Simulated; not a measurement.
Records of electronic-structure calculations.

**LiMg (Pm-3m): from the cell to its phonons**

Symmetry: Pm-3m, No. 221, cubic system. Conventional cell: a = 3.414 Å, b = 3.414 Å, c = 3.414 Å, α = 90.00°, β = 90.00°, γ = 90.00°. Nearest to Li lie 8 Mg at 2.96 Å. Nearest to Mg lie 8 Li at 2.96 Å. Farther neighbours are not listed.

```xyz
2
Lattice="3.4139 0.0000 0.0000 0.0000 3.4139 0.0000 0.0000 0.0000 3.4139" Properties=species:S:1:pos:R:3 pbc="T T T"
Li    0.0000    0.0000    0.0000
Mg    1.7069    1.7069    1.7069
```

```yaml
method: DFT PBEsol, scalar-relativistic, plane waves, PAW
program: unnamed code
settings_of_one_run: cutoff 420 eV, 12×12×12 k-mesh, 4×4×4 q-mesh, Methfessel-Paxton occupations, smearing width 0.15 eV
cost: 2 runs, 1.8 min in all on 4 threads of Arm Neoverse V2, shared host (the runs of this entry)
notes: The program’s warnings: eigensolver not converged. With no gap, or one that is small against the smearing, the frequencies hang on the k mesh and the smearing, most of all near Kohn anomalies. The phonon runs are without spin polarisation, although the cell has an odd electron count. A phonon run warned that its eigensolver left some bands unconverged in a pass. These are harmonic frequencies at zero temperature: anharmonic shifts, linewidths and thermal expansion are left out.
space_group_within_0p01_a: Pm-3m
volume_per_atom: 19.9 Å³
electronic_character: no gap on this mesh
highest_optical_mode_at_the_zone_centre_no_lo_to_term: 325 cm⁻¹
lowest_optical_zone_centre_mode: 325 cm⁻¹
lowest_mode_on_the_q_mesh_acoustic_modes_at_gamma_apart: 71.1 cm⁻¹
highest_frequency_on_the_path_or_at_a_solved_wavevector: 329 cm⁻¹
zero_point_energy_per_atom: 40.8 meV
heat_capacity_at_300_k: 22.5 J/(mol atoms K)
vibrational_entropy_at_300_k: 27.5 J/(mol atoms K)
debye_temperature_second_moment: 442 K
imaginary_modes_on_the_4x4x4_q_mesh: none
```

The structure is a minimum as far as tested: no mode is imaginary at the 10 irreducible wavevectors of the 4×4×4 mesh, and the softest away from the acoustic zeros lies at 71 cm⁻¹. The optical modes at Γ form one degenerate level at 325 cm⁻¹.

[Logs are printed without paths, hosts, clocks, repeated set-up lines and the standing remarks that a program may print on its own settings, such as how far it seeks lower states.]

[Hosts, paths, dates, database ids (printed as entryN), source tags and the programs' standing remarks are cut or masked in the printed files.]
